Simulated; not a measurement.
# Bands by layer and vacuum level of the (110) face of hcp Y (16-atom slab), part 2 of 2

Wanted: the bands by layer, the work function or ionisation potential, and valence spectra of the (110) face of hcp Y (16-atom slab).

DFT, PBEsol, plane-wave PAW, default files, scalar-relativistic.

So far, work function, upper face (eV): step 3 (relaxing the atoms) 3.07.

## 4. Layer-resolved bands, DOS and potential (continued)

Maxima picked by a test of local sharpness, so broad peaks and shoulders can be missing; peaks within 0.45 eV of a curve's cut are left out. Valence peaks, by row:

| photon energy (eV) | binding energy (eV) | height (% of the maximum within 13 eV) | main shell | its share (%) |
| --- | --- | --- | --- | --- |
| 21.2 | 0.4 | 100 | Y 4d | 99.69 |
| 60 | 23.15 | 693.2 | Y 4p | 99.7 |
| 60 | 22.45 | 1001 | Y 4p | 99.61 |
| 60 | 0.4 | 100 | Y 4d | 93.67 |
| 1487 | 22.45 | 2282 | Y 4p | 99.81 |
| 1487 | 0.4 | 100 | Y 4d | 93.25 |
| 9252 | 22.45 | 4052 | Y 4p | 99.83 |
| 9252 | 1.8 | 100 | Y 5s | 90.37 |

The planar mean, electrostatic potential oscillates, so the rows of the table below give means over windows of 1.73 Å about each position, cut where the curve ends. Its maxima inside the range that stand out by 2 % of the span (Å: eV): 9.1: -4.19, 10.8: -4.02, 12.5: -3.48, 14.4: -3.19, 16.3: -3.48, 18.0: -4.02, 19.7: -4.19. Its minima: 8.3: -7.67, 9.9: -7.26, 11.7: -7.38, 13.5: -7.35, 15.2: -7.35, 17.1: -7.38, 18.8: -7.26, 20.4: -7.67.

From the Fermi level. Table of planar mean, electrostatic potential by z; means over each step:

| z (Å) | planar mean, electrostatic potential (eV) |
| --- | --- |
| 0.86 | 3.06 |
| 2.59 | 3.06 |
| 4.32 | 3.05 |
| 6.05 | 2.59 |
| 7.78 | -4.03 |
| 9.51 | -5.90 |
| 11.24 | -5.86 |
| 12.97 | -5.57 |
| 14.70 | -5.44 |
| 16.43 | -5.55 |
| 18.16 | -5.85 |
| 19.89 | -6.03 |
| 21.62 | -0.531 |
| 23.35 | 2.93 |
| 25.08 | 3.06 |
| 26.81 | 3.06 |
| 28.54 | 3.06 |

Shapes are the site's partial DOS without matrix elements, which overweights lines from ligand s bands. Intensity, Y L-beta2 against emission energy less the core level's binding energy, zero at the Fermi level; read off at these points:

| emission energy less the core level's binding energy (eV) | intensity, Y L-beta2 (% of the unpolarised maximum) |
| --- | --- |
| -25.0 | 0.468 |
| -24.0 | 1.06 |
| -23.0 | 2.57 |
| -22.0 | 2.15 |
| -21.0 | 0.799 |
| -20.0 | 0.468 |
| -19.0 | 0.376 |
| -18.0 | 0.354 |
| -17.0 | 0.362 |
| -16.0 | 0.387 |
| -15.0 | 0.428 |
| -14.0 | 0.484 |
| -13.0 | 0.558 |
| -12.0 | 0.656 |
| -11.0 | 0.786 |
| -10.0 | 0.963 |
| -9.0 | 1.21 |
| -8.0 | 1.58 |
| -7.0 | 2.14 |
| -6.0 | 3.07 |
| -5.0 | 4.83 |
| -4.0 | 8.81 |
| -3.0 | 19.7 |
| -2.0 | 50.1 |
| -1.0 | 93.3 |
| -0.6 | 99.9 |
| 0.0 | 78.8 |
| 1.0 | 25.8 |

Sums over each group's atoms; left-over states aren't shared out by site. Site centres, by row:

| group | element | shell | occupied states | centre of occupied part (eV) | centre up to the window's top (eV) |
| --- | --- | --- | --- | --- | --- |
| layer 1 | Y | 5s | 2.054 | -2.155 | -1.599 |
| layer 1 | Y | 4p | 11.9 | -23.27 | -23.27 |
| layer 1 | Y | 4d | 3.651 | -1.067 | 0.1784 |
| layer 2 | Y | 5s | 1.749 | -2.863 | -2.313 |
| layer 2 | Y | 4p | 11.84 | -22.41 | -22.41 |
| layer 2 | Y | 4d | 4.342 | -1.309 | -0.2645 |
| layer 3 | Y | 5s | 1.68 | -3.016 | -2.475 |
| layer 3 | Y | 4p | 11.83 | -22.41 | -22.41 |
| layer 3 | Y | 4d | 4.304 | -1.436 | -0.2845 |
| middle | Y | 5s | 3.41 | -2.971 | -2.519 |
| middle | Y | 4p | 23.68 | -22.5 | -22.5 |
| middle | Y | 4d | 8.501 | -1.399 | -0.2163 |
| other layers | Y | 5s | 5.483 | -2.645 | -2.087 |
| other layers | Y | 4p | 35.57 | -22.7 | -22.7 |
| other layers | Y | 4d | 12.3 | -1.282 | -0.09874 |

Shapes are the site's partial DOS without matrix elements, which overweights lines from ligand s bands. Emission peaks, by row:

| line | energy (eV) | height (%) |
| --- | --- | --- |
| Y L-beta2 | -0.6 | 100 |

The spectra weight each projected shell by its atomic cross section (Dirac–Hartree–Slater) and angular factor, for linear light with the analyser at 30° from the polarisation. Broadening, on top of any smearing of the DOS itself: a Gaussian of 0.6 eV and a Lorentzian of 0.2 eV plus 0 times the binding energy (full widths), Fermi edge at 300 K. Each atom is damped by exp[−depth/(λ cos θ)], θ = 0° from the normal, λ from the universal curve. Curves are cut 10 eV under the photon energy, above any shell that the free atom's threshold puts out of reach, or at the lower edge of the window: 11.2 eV at 21.2 eV, 25.4 eV at 60 eV, 25.4 eV at 1486.7 eV and 25.4 eV at 9251.7 eV. A star in tables and legends marks shells that hold the states left over by the projection (0.7 % of the filled ones), a stand-in for orbitals that the files don't project on. Dipole terms alone, which is rough above 3 keV; no background, satellites or final-state effects.

Share of each shell in the spectrum's area (%), by photon energy:

| shell | 21.2 eV | 60 eV | 1486.7 eV | 9251.7 eV |
| --- | --- | --- | --- | --- |
| Y 5s | 0.5 | 2.8 | 1.5 | 4.8 |
| Y 4p | 0.0 | 87.2 | 93.1 | 94.3 |
| Y 4d | 99.3 | 10.0 | 5.4 | 0.8 |

Regions along c: top from 17.9 to 24.5 Å, middle from 11.8 to 17.0 Å.

States with weight above 0.08 nearest the zero at X of the zone, within the window kept, -4.5 to 1.8 eV (levels that the program groups as degenerate share a row):

| E (eV) | weight, total | weight, top | weight, middle |
| --- | --- | --- | --- |
| -0.53 | 2.00 | 0.70 | 0.47 |
| -0.41 | 2.00 | 0.65 | 0.61 |
| -0.09 | 2.00 | 0.66 | 0.41 |
| 0.07 | 2.00 | 0.42 | 0.90 |
| 0.08 | 2.00 | 0.33 | 0.98 |
| 0.24 | 2.00 | 0.63 | 0.37 |
| 0.25 | 2.00 | 0.23 | 1.19 |
| 0.41 | 2.00 | 0.61 | 0.61 |
| 0.47 | 2.00 | 0.36 | 0.97 |
| 0.57 | 2.00 | 0.59 | 0.66 |

States with weight above 0.08 nearest the zero at Y of the zone, within the window kept, -4.5 to 1.8 eV (levels that the program groups as degenerate share a row):

| E (eV) | weight, total | weight, top | weight, middle |
| --- | --- | --- | --- |
| -0.77 | 2.00 | 0.39 | 0.95 |
| -0.54 | 2.00 | 0.50 | 0.56 |
| -0.35 | 2.00 | 0.81 | 0.25 |
| -0.32 | 2.00 | 0.60 | 0.49 |
| -0.22 | 2.00 | 0.19 | 1.29 |
| 0.00 | 2.00 | 0.59 | 0.61 |
| 0.08 | 2.00 | 0.36 | 1.00 |
| 0.17 | 2.00 | 0.94 | 0.07 |
| 0.34 | 2.00 | 0.50 | 0.71 |
| 0.70 | 2.00 | 0.98 | 0.02 |

States with weight above 0.08 nearest the zero at S of the zone, within the window kept, -4.5 to 1.8 eV (levels that the program groups as degenerate share a row):

| E (eV) | weight, total | weight, top | weight, middle |
| --- | --- | --- | --- |
| -1.69 | 4.00 | 0.68 | 2.20 |
| -1.36 | 4.00 | 1.65 | 0.41 |
| -0.05 | 4.00 | 1.57 | 0.54 |
| 0.11 | 4.00 | 0.86 | 1.82 |
| 0.20 | 4.00 | 1.13 | 1.19 |
| 0.29 | 4.00 | 0.55 | 2.01 |
| 0.89 | 4.00 | 1.80 | 0.30 |
| 0.94 | 4.00 | 1.55 | 0.61 |
| 1.13 | 4.00 | 0.32 | 2.71 |
| 1.25 | 4.00 | 0.56 | 1.93 |

The largest force component on a free atom is 0.026 eV/Å, so the atoms are at rest for these settings too. At the Fermi level the DOS is 32.05 states/eV a cell, and on the broadened curves Y 4d holds 88 % of the total there.

## 5. Before relaxation

The unrelaxed cell shows how much of the result comes from relaxation.

Input file input.yaml:

```yaml
crystal:
  lattice:
    - [5.7306, 0.0, 0.0]
    - [0.0, 6.3174821156, 0.0]
    - [0.0, 0.0, 28.7659000001]
  atoms:
    - { symbol: "Y", position: [0.75, 0.333333333, 0.721892936] }
    - { symbol: "Y", position: [0.25, 0.666666667, 0.721892936] }
    - { symbol: "Y", position: [0.75, 0.833333333, 0.658494954] }
    - { symbol: "Y", position: [0.25, 0.166666667, 0.658494954] }
    - { symbol: "Y", position: [0.75, 0.333333333, 0.595096972] }
    - { symbol: "Y", position: [0.25, 0.666666667, 0.595096972] }
    - { symbol: "Y", position: [0.75, 0.833333333, 0.531698991] }
    - { symbol: "Y", position: [0.25, 0.166666667, 0.531698991] }
    - { symbol: "Y", position: [0.75, 0.333333333, 0.468301009] }
    - { symbol: "Y", position: [0.25, 0.666666667, 0.468301009] }
    - { symbol: "Y", position: [0.75, 0.833333333, 0.404903028] }
    - { symbol: "Y", position: [0.25, 0.166666667, 0.404903028] }
    - { symbol: "Y", position: [0.75, 0.333333333, 0.341505046] }
    - { symbol: "Y", position: [0.25, 0.666666667, 0.341505046] }
    - { symbol: "Y", position: [0.75, 0.833333333, 0.278107064] }
    - { symbol: "Y", position: [0.25, 0.166666667, 0.278107064] }
kpoints:
  mp_grid: { grid: [8, 6, 1] }
scf:
  occupations: { method: fermi_dirac, width: 0.05 }
  n_extra_bands: 30
hamiltonian:
  xc: pbesol
  pseudopotentials: { kind: paw }
output:
  forces: true
  write_potential: true
  volumetric_format: []
  efg: { contact_densities: true }
  dos:
    projected: true
    de: 0.05
    e_range: [-30, 12]
    method: { smearing: { sigma: 0.15, scheme: gaussian } }
  eigenstates:
    kpoints:
      - [0.5, 0.0, 0.0]
      - [0.45, 0.0, 0.0]
      - [0.4, 0.0, 0.0]
      - [0.35, 0.0, 0.0]
      - [0.3, 0.0, 0.0]
      - [0.25, 0.0, 0.0]
      # [... 28 more points ...]
      - [0.5, 0.125, 0.0]
      - [0.5, 0.0625, 0.0]
    e_range: [-8.0, 4.0]
    unfold:
      supercell_matrix: [[1, 0, 0], [0, 1, 0], [0, 0, 1]]
      layers:
        axis: 3
        edges: [0.139054, 0.373204, 0.404902, 0.595098, 0.626795, 0.860945]
```

Launch:

```sh
$ dft run input.yaml --threads 4 --pin off --max-ram 12288MiB --backend cpu --events-out ev --progress --plain --runs-dir out
```

It took 2.3 min on 4 threads of Arm Neoverse V1, shared host; peak memory 4.5 GiB; 9.2 min of CPU time.

This step gave:

- free energy: -60715.8211 eV
- energy at zero smearing: -60715.6880 eV
- smearing term TS: 0.2662 eV
- Fermi energy: 3.248 eV
- share of occupied states in no projected shell: 0.0076 of the occupied states in the window
- DOS at the Fermi level: 32.61 states/eV/cell
- work function, upper face: 3.011 eV
- work function, lower face: 3.011 eV

A(k,E), total over k along the path and E. Zero: Fermi level.

Ten even steps from '0' (0.0 eV⁻¹) to '9' (26.0 eV⁻¹), each cell a mean:
```
4444566666665667888889876433333434444
5555656788887755444444556888777765555
6655554333333344343333333345556666666
9986543322222223333333344557788879999
4445555554445444555666778776555544444
3344567777777777777755321000000000123
3332322233433333333444563210000123433
3222222222222222000000013454445543333
1112211110001111111111122346654321111
0111100000000011111111112122322111000
1110000000000000111111111110000111111
1000000000000000011111110000000000111
0000000000000000000000000000000000000
0000000000000000000000000000000000000
0000000000000000000000000000000000000
0000000000000000000000000000000000000
0000000000000000000000000000000000000
0000000000000000000000000000000000000
0000000000000000000000000000000000000
0000000000000000000000000000000000000
0000000000000000000000000000000000000
0000000000000000000000000000000000000
```
Columns: k along the path (Å⁻¹) from 0 to 2.09 (not evenly spaced); rows upwards: E (eV) from -7.7 to 1.82.

Peaks of A(k,E) at the labelled points: for each region the eleven nearest the zero at most, each over 6 % of that point's highest, and the highest may be left out; weight and spread sum the levels within three half widths or 0.3 eV, so near peaks share levels. Peaks of the spectral function, the first 40 of 131 rows:

| point | weight on | E (eV) | A (1/eV) | weight near the peak | rms spread of levels (eV) |
| --- | --- | --- | --- | --- | --- |
| X | total | -0.86 | 14.61 | 4 | 0.086 |
| X | total | -0.52 | 15.74 | 4 | 0.058 |
| X | total | -0.4 | 15.93 | 4 | 0.058 |
| X | total | -0.04 | 17.36 | 6 | 0.075 |
| X | total | 0.12 | 24.95 | 14 | 0.146 |
| X | total | 0.28 | 33.95 | 14 | 0.148 |
| X | total | 0.36 | 32.76 | 16 | 0.175 |
| X | total | 0.56 | 22.61 | 14 | 0.172 |
| X | total | 0.6 | 22.61 | 10 | 0.147 |
| X | total | 0.76 | 17.68 | 10 | 0.17 |
| X | total | 0.92 | 19.43 | 8 | 0.148 |
| X | top | -0.86 | 4.102 | 1.183 | 0.086 |
| X | top | -0.52 | 5.229 | 1.349 | 0.058 |
| X | top | -0.4 | 5.274 | 1.349 | 0.058 |
| X | top | -0.04 | 5.247 | 1.43 | 0.075 |
| X | top | 0.08 | 5.21 | 2.966 | 0.152 |
| X | top | 0.28 | 7.769 | 3.24 | 0.153 |
| X | top | 0.36 | 8.076 | 3.695 | 0.174 |
| X | top | 0.56 | 6.238 | 3.365 | 0.166 |
| X | top | 0.76 | 4.194 | 2.8 | 0.174 |
| X | top | 0.92 | 6.371 | 2.087 | 0.131 |
| X | top | 0.98 | 5.58 | 2.087 | 0.131 |
| X | middle | -1.02 | 3.154 | 0.98 | 0.085 |
| X | middle | -0.86 | 4.192 | 0.98 | 0.085 |
| X | middle | -0.52 | 4.427 | 1.113 | 0.058 |
| X | middle | -0.4 | 4.538 | 1.113 | 0.058 |
| X | middle | -0.04 | 4.881 | 2.387 | 0.065 |
| X | middle | 0.12 | 11.61 | 5.595 | 0.133 |
| X | middle | 0.28 | 13.5 | 5.748 | 0.143 |
| X | middle | 0.38 | 12.7 | 5.75 | 0.161 |
| X | middle | 0.6 | 8.715 | 3.872 | 0.148 |
| X | middle | 0.76 | 6.727 | 3.179 | 0.161 |
| X | middle | 1 | 5.316 | 2.705 | 0.169 |
| Γ | total | -1.2 | 8.789 | 5 | 0.194 |
| Γ | total | -1.08 | 10.4 | 4 | 0.154 |
| Γ | total | -1 | 10.36 | 6 | 0.181 |
| Γ | total | -0.66 | 30.76 | 10 | 0.121 |
| Γ | total | -0.44 | 20.3 | 13 | 0.176 |
| Γ | total | -0.32 | 23.96 | 9 | 0.138 |
| Γ | total | 0 | 12.64 | 5 | 0.154 |

The planar mean, electrostatic potential oscillates, so the rows of the table below give means over windows of 1.87 Å about each position, cut where the curve ends. Its maxima inside the range that stand out by 2 % of the span (Å: eV): 8.9: -3.28, 10.8: -3.19, 12.5: -3.20, 14.4: -3.20, 16.3: -3.20, 18.0: -3.19, 19.8: -3.28. Its minima: 8.1: -7.55, 9.8: -7.13, 11.7: -7.29, 13.5: -7.31, 15.2: -7.31, 17.1: -7.29, 19.0: -7.13, 20.7: -7.55.

From the Fermi level. Table of planar mean, electrostatic potential by z; means over each step:

| z (Å) | planar mean, electrostatic potential (eV) |
| --- | --- |
| 0.94 | 3.01 |
| 2.81 | 3.01 |
| 4.68 | 2.96 |
| 6.54 | 0.924 |
| 8.42 | -5.54 |
| 10.29 | -5.36 |
| 12.16 | -5.45 |
| 14.03 | -5.49 |
| 15.90 | -5.48 |
| 17.77 | -5.44 |
| 19.64 | -5.53 |
| 21.50 | -2.61 |
| 23.38 | 2.78 |
| 25.25 | 3.01 |
| 27.11 | 3.01 |

Levels are drawn here with a half width of 0.05 eV, so heights of A(k,E) don't compare between steps with other widths.

The two runs compared:

| quantity | this run | base run | difference |
| --- | --- | --- | --- |
| work function, upper face (eV) | 3.0108 | 3.0642 | -0.0534 |
| work function, lower face (eV) | 3.0108 | 3.0642 | -0.0534 |
| DOS at the Fermi level (states/eV/cell) | 32.613 | 32.055 | 0.558 |

The two runs differ clearly in the work function, upper face: 3.01 eV against 3.06 eV.

## 6. Other settings

This step: DFT, PBEsol, plane-wave PAW, default files, scalar-relativistic; changed: magnetization = {"spin_polarized": true}, scf.convergence.dr2_threshold = 1e-11.

Some settings are changed to see whether the read-outs move.

Input file input.yaml:

```yaml
crystal:
  lattice:
    - [5.7306, 0.0, 0.0]
    - [0.0, 6.3174821156, 0.0]
    - [0.0, 0.0, 28.7659000001]
  atoms:
    - { symbol: "Y", position: [0.75, 0.3224265338, 0.7132104729], spin: 3.0 }
    - { symbol: "Y", position: [0.25, 0.6775734662, 0.7132104729], spin: 1.0 }
    - { symbol: "Y", position: [0.75, 0.8275256324, 0.6534115681], spin: 2.0 }
    - { symbol: "Y", position: [0.25, 0.1724743676, 0.6534115681], spin: 1.0 }
    - { symbol: "Y", position: [0.75, 0.330736755, 0.5938603172], spin: 2.0 }
    - { symbol: "Y", position: [0.25, 0.669263245, 0.5938603172], spin: 1.0 }
    - { symbol: "Y", position: [0.75, 0.833333333, 0.531698991], spin: 2.0 }
    - { symbol: "Y", position: [0.25, 0.166666667, 0.531698991], spin: 1.0 }
    - { symbol: "Y", position: [0.75, 0.333333333, 0.468301009], spin: 1.0 }
    - { symbol: "Y", position: [0.25, 0.666666667, 0.468301009], spin: 1.0 }
    - { symbol: "Y", position: [0.75, 0.830736755, 0.4061396828], spin: 1.0 }
    - { symbol: "Y", position: [0.25, 0.169263245, 0.4061396828], spin: 2.0 }
    - { symbol: "Y", position: [0.75, 0.3275256324, 0.3465884319], spin: 1.0 }
    - { symbol: "Y", position: [0.25, 0.6724743676, 0.3465884319], spin: 3.0 }
    - { symbol: "Y", position: [0.75, 0.8224265338, 0.2867895271], spin: 3.0 }
    - { symbol: "Y", position: [0.25, 0.1775734662, 0.2867895271], spin: 1.0 }
kpoints:
  mp_grid: { grid: [8, 6, 1] }
scf:
  occupations: { method: fermi_dirac, width: 0.05 }
  n_extra_bands: 29
  convergence: { dr2_threshold: 1.0e-11 }
hamiltonian:
  xc: pbesol
  pseudopotentials: { kind: paw }
output:
  forces: true
  write_potential: true
  volumetric_format: []
  dos:
    projected: true
    de: 0.05
    e_range: [-30, 12]
    method: { smearing: { sigma: 0.15, scheme: gaussian } }
magnetization:
  spin_polarized: true
```

It took 7.5 min on 4 threads; peak memory 4.6 GiB.

This step gave:

```
free energy                                    : -60716.0939 eV
energy at zero smearing                        : -60715.9627 eV
smearing term TS                               : 0.2624 eV
Fermi energy                                   : 3.203 eV
symmetry operations                            : 2
share of occupied states in no projected shell : 0.0069 of the occupied states in the window
DOS at the Fermi level                         : 32.05 states/eV/cell
work function, upper face                      : 3.064 eV
work function, lower face                      : 3.064 eV
```

The two runs compared:

| quantity | this run | base run | difference |
| --- | --- | --- | --- |
| DOS at the Fermi level (states/eV/cell) | 32.055 | 32.055 | -1.0e-4 |

The work function move by 0.00 eV at most against the base run, and the converged energy is the same to the last digits.

## 7. What came out

```json
{"work function": "3.06 eV", "Y 4d centre of the filled part above −10 eV, from the plotted curve, middle": "-0.90 eV", "Y 4d centre of the filled part above −10 eV, from the plotted curve, layer 1": "-0.70 eV", "Y 4d centre of the filled part above −10 eV, from the plotted curve, layer 3": "-0.91 eV"}
```

**Reading.** The Fermi level of the (110) face of hcp Y (16-atom slab) lies 3.06 eV below the vacuum. Only the strongest levels a point were stored, too few to count surface states. At 21.2 eV the valence spectrum has its highest listed peak within 10.8 eV at 0.4 eV (Y 4d). At 1486.7 eV the valence spectrum has its highest listed peak within 13 eV at 0.4 eV (Y 4d), and the deeper Y 4p line at 22.4 eV is higher still (without the spin–orbit splitting that a measurement shows). The shell named is the one with most of the intensity, cross sections included, not always the one with most states there. With the starting positions, the work function moves from 3.06 to 3.01 eV. The slab's own atoms span 12.3 Å, so bulk bands appear as a few quantum-well levels, and states of the two faces can mix.

[Logs are printed without paths, hosts, clocks, repeated set-up lines and the standing remarks that a program may print on its own settings, such as how far it seeks lower states.]

[Hosts, paths, dates, database ids (printed as entryN), source tags and the programs' standing remarks are cut or masked in the printed files.]

[Maps of the electrostatic potential energy from the program leave out the sawtooth potential of an applied field or a dipole correction, so their vacuum need not be flat; work functions include it.]
